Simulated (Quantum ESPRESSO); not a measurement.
# BeS (F-43m): phonons against volume, part 5 of 8

Which modes of BeS drive its thermal expansion?

What experiment has found for this phase:
- heat capacity C_P per formula unit 34.2 J/mol/K and bulk modulus 105 GPa near room temperature (given in “High-Throughput Prediction of Finite-Temperature Properties using the Quasi-Harmonic Approximation”, 2016, arXiv:1603.06924)

Quantum ESPRESSO 7.5; DFT LDA, scalar-relativistic, plane waves, GBRV ultrasoft pseudopotentials.

So far. Step 4 (Self-consistent run): On a basis chosen for the relaxed cell the pressure is -0.011 GPa, small enough for phonons. Step 5 (Zone-centre response): The Born charges sum to zero within 0.053 e; the rest is removed before use. Acoustic frequencies in this log differ from zero by the error of the sum rule, which ph.x does not impose.

The database entry behind the starting cell differs from later determinations by our own check (0.1 to 0.3 % short, probably kX units), so it need not match the best structure at ambient conditions.

## Step 6: A displaced supercell

One atom (for the harmonic constants) or a pair of atoms (for the cubic ones) is moved by a few hundredths of an ångström; the forces on all atoms give a column of force constants. The threshold is tight because the forces are small.

System of this step: BeS. The structure is monoclinic, space group Cm (No. 8). Conventional cell: a = 11.751 Å, b = 6.785 Å, c = 6.785 Å, α = 90.00°, β = 125.26°, γ = 90.00°. Be has 4 S at 2.08 to 2.09 Å nearest. Be has 4 S at 2.06 to 2.08 Å nearest. Nearest to Be lie 4 S at 2.08 Å. Be has 4 S at 2.08 Å nearest. Nearest to Be lie 4 S at 2.08 Å. Farther neighbours and most contacts between anions are not listed.

The input, disp-00002.in:

```
 &control
    calculation='scf',
    prefix='x',
    outdir='./tmp',
    pseudo_dir='./pseudo',
    tprnfor=.true.,
    disk_io='none',
 /
 &system
    ibrav=0,
    nat=16,
    ntyp=2,
    ecutwfc=45.0,
    ecutrho=270.0,
    occupations='fixed',
    nbnd=42,
 /
 &electrons
    conv_thr=1.0d-11,
    mixing_beta=0.7,
    electron_maxstep=100,
 /
ATOMIC_SPECIES
 Be      9.0122  Be.upf
 S      32.0600  S.upf
CELL_PARAMETERS angstrom
     0.000000000    4.797432798    4.797432798
     4.797432798    0.000000000    4.797432798
     4.797432798    4.797432798    0.000000000
ATOMIC_POSITIONS crystal
 Be     0.000000000   0.000000000   0.000000000
 Be     0.500000000   0.000000000   0.000000000
 Be     0.000000000   0.500000000   0.000000000
 Be     0.500000000   0.500000000   0.000000000
 Be     0.000000000   0.000000000   0.500000000
 Be     0.500000000   0.000000000   0.500000000
 Be     0.000000000   0.500000000   0.500000000
 Be     0.500000000   0.500000000   0.500000000
 S      0.127947855   0.125000000   0.125000000
 S      0.625000000   0.125000000   0.125000000
 S      0.125000000   0.625000000   0.125000000
 S      0.625000000   0.625000000   0.125000000
 S      0.125000000   0.125000000   0.625000000
 S      0.625000000   0.125000000   0.625000000
 S      0.125000000   0.625000000   0.625000000
 S      0.625000000   0.625000000   0.625000000
K_POINTS automatic
 3 3 3 0 0 0
```

On the command line:

```
$ OMP_NUM_THREADS=1 mpirun -n 4 pw.x -nk 4 -in disp-00002.in > disp-00002.out
```

The program printed:

```text
[banner, memory and clock lines left out]
Program PWSCF v.7.5

     Message from routine setup:
     using ibrav=0 with symmetry is DISCOURAGED, use correct ibrav instead

     G-vector sticks info

     bravais-lattice index     =            0
     lattice parameter (alat)  =      12.8210  a.u.
     unit-cell volume          =    1490.2300 (a.u.)^3
     number of atoms/cell      =           16
     number of atomic types    =            2
     number of electrons       =        80.00
     number of Kohn-Sham states=           42
     kinetic-energy cutoff     =      45.0000  Ry
     charge density cutoff     =     270.0000  Ry
     scf convergence threshold =      1.0E-11
     mixing beta               =       0.7000
     number of iterations used =            8  plain     mixing
     Exchange-correlation=  SLA  PZ   NOGX NOGC
                           (   1   1   0   0   0   0   0)

     celldm(1)=  12.821026  celldm(2)=   0.000000  celldm(3)=   0.000000
     celldm(4)=   0.000000  celldm(5)=   0.000000  celldm(6)=   0.000000

     crystal axes: (cart. coord. in units of alat)
               a(1) = (   0.000000   0.707107   0.707107 )
               a(2) = (   0.707107   0.000000   0.707107 )
               a(3) = (   0.707107   0.707107   0.000000 )

     reciprocal axes: (cart. coord. in units 2 pi/alat)
               b(1) = ( -0.707107  0.707107  0.707107 )
               b(2) = (  0.707107 -0.707107  0.707107 )
               b(3) = (  0.707107  0.707107 -0.707107 )

     PseudoPot. # 1 for Be read from file:
     ./pseudo/Be.upf
     Pseudo is Ultrasoft, Zval =  4.0
     Using radial grid of  769 points,  6 beta functions with:
                l(1) =   0
                l(2) =   0
                l(3) =   0
                l(4) =   1
                l(5) =   1
                l(6) =   2
     Q(r) pseudized with 10 coefficients,  rinner =    1.000   1.000   1.000
                                                       1.000   1.000

     PseudoPot. # 2 for S  read from file:
     ./pseudo/S.upf
     Pseudo is Ultrasoft + core correction, Zval =  6.0
     Using radial grid of  907 points,  6 beta functions with:
                l(1) =   0
                l(2) =   0
                l(3) =   1
                l(4) =   1
                l(5) =   2
                l(6) =   2
     Q(r) pseudized with  8 coefficients,  rinner =    1.300   1.300   1.300
                                                       1.300   1.300

     atomic species   valence    mass     pseudopotential
     Be                4.00     9.01220     Be( 1.00)
     S                 6.00    32.06000     S ( 1.00)

      2 Sym. Ops. (no inversion) found

   Cartesian axes

     site n.     atom                  positions (alat units)
         1        Be     tau(   1) = (   0.0000000   0.0000000   0.0000000  )
         2        Be     tau(   2) = (   0.0000000   0.3535534   0.3535534  )
         3        Be     tau(   3) = (   0.3535534   0.0000000   0.3535534  )
         4        Be     tau(   4) = (   0.3535534   0.3535534   0.7071068  )
         5        Be     tau(   5) = (   0.3535534   0.3535534   0.0000000  )
         6        Be     tau(   6) = (   0.3535534   0.7071068   0.3535534  )
         7        Be     tau(   7) = (   0.7071068   0.3535534   0.3535534  )
         8        Be     tau(   8) = (   0.7071068   0.7071068   0.7071068  )
         9        S      tau(   9) = (   0.1767767   0.1788611   0.1788611  )
        10        S      tau(  10) = (   0.1767767   0.5303301   0.5303301  )
        11        S      tau(  11) = (   0.5303301   0.1767767   0.5303301  )
        12        S      tau(  12) = (   0.5303301   0.5303301   0.8838835  )
        13        S      tau(  13) = (   0.5303301   0.5303301   0.1767767  )
        14        S      tau(  14) = (   0.5303301   0.8838835   0.5303301  )
        15        S      tau(  15) = (   0.8838835   0.5303301   0.5303301  )
        16        S      tau(  16) = (   0.8838835   0.8838835   0.8838835  )

     number of k points=    10
                       cart. coord. in units 2pi/alat
        k(    1) = (   0.0000000   0.0000000   0.0000000), wk =   0.0740741
        k(    2) = (   0.2357023   0.2357023  -0.2357023), wk =   0.2962963
        k(    3) = (   0.4714045   0.0000000  -0.0000000), wk =   0.1481481
        k(    4) = (  -0.0000000  -0.4714045   0.4714045), wk =   0.1481481
        k(    5) = (  -0.2357023   0.2357023   0.2357023), wk =   0.1481481
        k(    6) = (   0.2357023   0.2357023   0.2357023), wk =   0.1481481
        k(    7) = (  -0.0000000   0.4714045   0.0000000), wk =   0.2962963
        k(    8) = (  -0.0000000  -0.4714045  -0.4714045), wk =   0.1481481
        k(    9) = (  -0.4714045  -0.0000000  -0.4714045), wk =   0.2962963
        k(   10) = (   0.4714045   0.0000000  -0.4714045), wk =   0.2962963

     Dense  grid:   111643 G-vectors     FFT dimensions: (  72,  72,  72)

     Smooth grid:    60831 G-vectors     FFT dimensions: (  60,  60,  60)

     Initial potential from superposition of free atoms

     starting charge      79.9985, renormalised to      80.0000
     Starting wfcs are   72 randomized atomic wfcs

     per-process dynamical memory:   110.2 Mb

     Self-consistent Calculation

     iteration #  1     ecut=    45.00 Ry     beta= 0.70
     Davidson diagonalization with overlap
     ethr =  1.00E-02,  avg # of iterations =  3.9

     Threshold (ethr) on eigenvalues was too large:
     Diagonalizing with lowered threshold

     Davidson diagonalization with overlap
     ethr =  4.49E-04,  avg # of iterations =  2.4

     total energy              =    -417.95046188 Ry
     estimated scf accuracy    <       0.36814900 Ry

     iteration #  2     ecut=    45.00 Ry     beta= 0.70
     Davidson diagonalization with overlap
     ethr =  4.60E-04,  avg # of iterations =  2.0

     total energy              =    -417.99315583 Ry
     estimated scf accuracy    <       0.01746711 Ry

     iteration #  3     ecut=    45.00 Ry     beta= 0.70
     Davidson diagonalization with overlap
     ethr =  2.18E-05,  avg # of iterations =  5.5

     total energy              =    -417.99732364 Ry
     estimated scf accuracy    <       0.00169623 Ry

     iteration #  4     ecut=    45.00 Ry     beta= 0.70
     Davidson diagonalization with overlap
     ethr =  2.12E-06,  avg # of iterations =  4.9

     total energy              =    -417.99835032 Ry
     estimated scf accuracy    <       0.00084218 Ry

     iteration #  5     ecut=    45.00 Ry     beta= 0.70
     Davidson diagonalization with overlap
     ethr =  1.05E-06,  avg # of iterations =  2.0

     total energy              =    -417.99822373 Ry
     estimated scf accuracy    <       0.00027230 Ry

     iteration #  6     ecut=    45.00 Ry     beta= 0.70
     Davidson diagonalization with overlap
     ethr =  3.40E-07,  avg # of iterations =  5.7

     total energy              =    -417.99823974 Ry
     estimated scf accuracy    <       0.00096796 Ry

     iteration #  7     ecut=    45.00 Ry     beta= 0.70
     Davidson diagonalization with overlap
     ethr =  3.40E-07,  avg # of iterations =  3.2

     total energy              =    -417.99837105 Ry
     estimated scf accuracy    <       0.00002297 Ry

     iteration #  8     ecut=    45.00 Ry     beta= 0.70
     Davidson diagonalization with overlap
     ethr =  2.87E-08,  avg # of iterations =  5.0

     total energy              =    -417.99838072 Ry
     estimated scf accuracy    <       0.00000231 Ry

     iteration #  9     ecut=    45.00 Ry     beta= 0.70
     Davidson diagonalization with overlap
     ethr =  2.89E-09,  avg # of iterations =  6.7

     total energy              =    -417.99838394 Ry
     estimated scf accuracy    <       0.00000247 Ry

     iteration # 10     ecut=    45.00 Ry     beta= 0.70
     Davidson diagonalization with overlap
     ethr =  2.89E-09,  avg # of iterations =  1.1

     total energy              =    -417.99838361 Ry
     estimated scf accuracy    <       0.00000094 Ry

     iteration # 11     ecut=    45.00 Ry     beta= 0.70
     Davidson diagonalization with overlap
     ethr =  1.17E-09,  avg # of iterations =  2.2

     total energy              =    -417.99838373 Ry
     estimated scf accuracy    <       0.00000010 Ry

     iteration # 12     ecut=    45.00 Ry     beta= 0.70
     Davidson diagonalization with overlap
     ethr =  1.28E-10,  avg # of iterations =  5.1

     total energy              =    -417.99838380 Ry
     estimated scf accuracy    <          4.5E-09 Ry

     iteration # 13     ecut=    45.00 Ry     beta= 0.70
     Davidson diagonalization with overlap
     ethr =  5.63E-12,  avg # of iterations =  6.0

     total energy              =    -417.99838380 Ry
     estimated scf accuracy    <          1.9E-09 Ry

     iteration # 14     ecut=    45.00 Ry     beta= 0.70
     Davidson diagonalization with overlap
     ethr =  2.35E-12,  avg # of iterations =  3.7

     End of self-consistent calculation

          k = 0.0000 0.0000 0.0000 (  7631 PWs)   bands (ev):

   -91.4448 -91.4259 -91.4257 -91.4257 -91.4254 -91.4254 -91.4249 -91.4059
    -8.1685  -6.4521  -6.4514  -6.4513  -6.4509  -5.8757  -5.8757  -5.8756
    -0.3380  -0.3349  -0.3349  -0.3316   0.5122   0.5158   0.5191   2.9232
     2.9308   2.9314   2.9315   2.9321   2.9396   4.6082   4.6228   4.6277
     4.6278   4.6278   4.6279   4.6330   4.6473   5.7111   5.7198   5.7289
     8.5430   8.5432

          k = 0.2357 0.2357-0.2357 (  7591 PWs)   bands (ev):

   -91.4448 -91.4259 -91.4257 -91.4257 -91.4254 -91.4254 -91.4249 -91.4059
    -7.8425  -7.0201  -6.3395  -6.3357  -6.3319  -6.0565  -6.0523  -6.0481
     0.1305   0.1359   0.1411   0.8525   0.8587   0.8646   0.9592   2.3273
     2.3370   2.3465   3.2590   3.2643   3.2695   3.4682   3.4773   3.4864
     3.7436   4.0794   4.0850   4.0909   4.8336   4.8487   5.3637   5.3783
     9.5580   9.5605

          k = 0.4714 0.0000-0.0000 (  7592 PWs)   bands (ev):

   -91.4448 -91.4259 -91.4257 -91.4257 -91.4254 -91.4254 -91.4249 -91.4059
    -7.7341  -6.6388  -6.5405  -6.5322  -6.5322  -6.5238  -5.8274  -5.8273
     0.5359   0.5458   0.5458   0.5553   0.9526   0.9526   1.7470   2.1220
     2.1223   2.3192   2.3193   3.1706   3.1855   3.1856   3.2001   3.4255
     3.4261   4.1450   4.5503   4.5591   4.5598   4.5679   4.7235   4.7236
     9.3241  10.5166

          k =-0.0000-0.4714 0.4714 (  7600 PWs)   bands (ev):

   -91.4448 -91.4259 -91.4257 -91.4257 -91.4254 -91.4254 -91.4249 -91.4059
[...]
10.6972  10.6979

          k =-0.2357 0.2357 0.2357 (  7591 PWs)   bands (ev):

[...]
9.5610   9.5620

          k = 0.2357 0.2357 0.2357 (  7591 PWs)   bands (ev):

[...]
9.5574   9.5586

          k =-0.0000 0.4714 0.0000 (  7592 PWs)   bands (ev):

[...]
9.3241  10.5167

          k =-0.0000-0.4714-0.4714 (  7600 PWs)   bands (ev):

[...]
10.6977  10.6991

          k =-0.4714-0.0000-0.4714 (  7600 PWs)   bands (ev):

[...]
0.6281   0.6326   0.9333   1.1494   1.1572   1.4217   1.8817   1.8911
     2.1213   2.1272   2.4721   2.5691   2.5793   3.1774   3.1824   3.6895
     3.6999   3.7344   3.8024   4.1321   4.1470   4.1942   4.2015   5.2378
    10.3535  10.6938

          k = 0.4714 0.0000-0.4714 (  7600 PWs)   bands (ev):

   -91.4448 -91.4259 -91.4257 -91.4257 -91.4254 -91.4254 -91.4249 -91.4059
    -7.3431  -7.0732  -7.0635  -6.4121  -6.4062  -5.9949  -5.9926  -5.9905
     0.6315   0.6357   0.9288   1.1542   1.1621   1.4202   1.8793   1.8890
     2.1145   2.1205   2.4662   2.5707   2.5810   3.1807   3.1861   3.6810
     3.6914   3.7426   3.8001   4.1408   4.1553   4.1883   4.1958   5.2499
    10.6968  10.7027

     highest occupied, lowest unoccupied level (ev):     5.7289    8.5430

!    total energy              =    -417.99838380 Ry
     estimated scf accuracy    <          8.9E-12 Ry

     The total energy is the sum of the following terms:
     one-electron contribution =    -129.76673167 Ry
     hartree contribution      =      62.68672971 Ry
     xc contribution           =    -106.56911938 Ry
     ewald contribution        =    -244.34926246 Ry

     convergence has been achieved in  14 iterations

     Forces acting on atoms (cartesian axes, Ry/au):

     atom    1 type  1   force =     0.00152913    0.00200455    0.00200455
     atom    2 type  1   force =    -0.00172992    0.00216727    0.00216727
     atom    3 type  1   force =    -0.00001632    0.00046489    0.00045072
     atom    4 type  1   force =    -0.00000055   -0.00002837   -0.00002836
     atom    5 type  1   force =    -0.00001632    0.00045072    0.00046489
     atom    6 type  1   force =    -0.00000055   -0.00002836   -0.00002837
     atom    7 type  1   force =    -0.00001871   -0.00000886   -0.00000886
     atom    8 type  1   force =     0.00002008   -0.00000911   -0.00000911
     atom    9 type  2   force =     0.00022157   -0.00680211   -0.00680211
     atom   10 type  2   force =    -0.00000471    0.00111478    0.00111478
     atom   11 type  2   force =     0.00059259   -0.00015859    0.00052689
     atom   12 type  2   force =    -0.00058476    0.00052351   -0.00015712
     atom   13 type  2   force =     0.00059259    0.00052689   -0.00015859
     atom   14 type  2   force =    -0.00058476   -0.00015712    0.00052351
     atom   15 type  2   force =     0.00000052   -0.00006330   -0.00006330
     atom   16 type  2   force =     0.00000011    0.00000323    0.00000323

     Total force =     0.011012     Total SCF correction =     0.000008
     Message from routine punch:
     Nothing written, as per user request (disk_io='none')
```

Wall time 48 s (4 MPI ranks of Arm Neoverse V2, shared host).

This step gave:

```yaml
gap_on_the_k_mesh: 2.814 eV
```

Force by atom:

```tsv
atom	x (eV/Å)	y (eV/Å)	z (eV/Å)	size
Be1	0.039	0.052	0.052	0.083
Be2	-0.044	0.056	0.056	0.090
Be3	0.000	0.012	0.012	0.017
Be4	0.000	-0.001	-0.001	0.001
Be5	0.000	0.012	0.012	0.017
Be6	0.000	-0.001	-0.001	0.001
Be7	0.000	0.000	0.000	0.001
Be8	0.001	0.000	0.000	0.001
S9	0.006	-0.175	-0.175	0.247
S10	0.000	0.029	0.029	0.041
S11	0.015	-0.004	0.014	0.021
S12	-0.015	0.013	-0.004	0.021
S13	0.015	0.014	-0.004	0.021
S14	-0.015	-0.004	0.013	0.021
S15	0.000	-0.002	-0.002	0.002
S16	0.000	0.000	0.000	0.000
```

At this level the gap is 2.81 eV on the k-mesh of the self-consistent run, which can miss the band edges.

## Step 7: Forces on a displaced cell

One atom (for the harmonic constants) or a pair of atoms (for the cubic ones) is moved by a few hundredths of an ångström; the forces on all atoms give a column of force constants. The threshold is tight because the forces are small.

disp-00001.in, as its differences from disp-00002.in of step 6:

```diff
@@ -30,3 +30,3 @@
 ATOMIC_POSITIONS crystal
- Be     0.000000000   0.000000000   0.000000000
+ Be     0.002947855   0.000000000   0.000000000
  Be     0.500000000   0.000000000   0.000000000
@@ -38,3 +38,3 @@
  Be     0.500000000   0.500000000   0.500000000
- S      0.127947855   0.125000000   0.125000000
+ S      0.125000000   0.125000000   0.125000000
  S      0.625000000   0.125000000   0.125000000
```

On the command line:

```
$ OMP_NUM_THREADS=1 mpirun -n 4 pw.x -nk 4 -in disp-00001.in > disp-00001.out
```

The program printed:

```text
[banner, memory and clock lines left out]
Program PWSCF v.7.5

     Message from routine setup:
     using ibrav=0 with symmetry is DISCOURAGED, use correct ibrav instead

     G-vector sticks info

     bravais-lattice index     =            0
     lattice parameter (alat)  =      12.8210  a.u.
     unit-cell volume          =    1490.2300 (a.u.)^3
     number of atoms/cell      =           16
     number of atomic types    =            2
     number of electrons       =        80.00
[...]
atom    1 type  1   force =    -0.00024152   -0.00563707   -0.00563707
     atom    2 type  1   force =     0.00000352    0.00079104    0.00079104
     atom    3 type  1   force =     0.00037901   -0.00054317    0.00041414
[...]
atom   15 type  2   force =    -0.00001914   -0.00000911   -0.00000911
     atom   16 type  2   force =     0.00001850   -0.00000889   -0.00000889

     Total force =     0.009536     Total SCF correction =     0.000000
     Message from routine punch:
     Nothing written, as per user request (disk_io='none')
[key lines of the parts left out:]
!    total energy              =    -417.99841385 Ry
convergence has been achieved in  18 iterations
```

The job ended after 67 s (4 MPI ranks; 4.5 min of CPU time).

[end of part 5 of 8]

[Logs are printed without paths, hosts, clocks, repeated set-up lines and the standing remarks that a program may print on its own settings, such as how far it seeks lower states.]

[Hosts, paths, dates, database ids (printed as entryN), source tags and the programs' standing remarks are cut or masked in the printed files.]

[A step with changed settings may run another functional than the one named; its input shows which.]

[Of the runs on displaced cells, only some may be shown.]
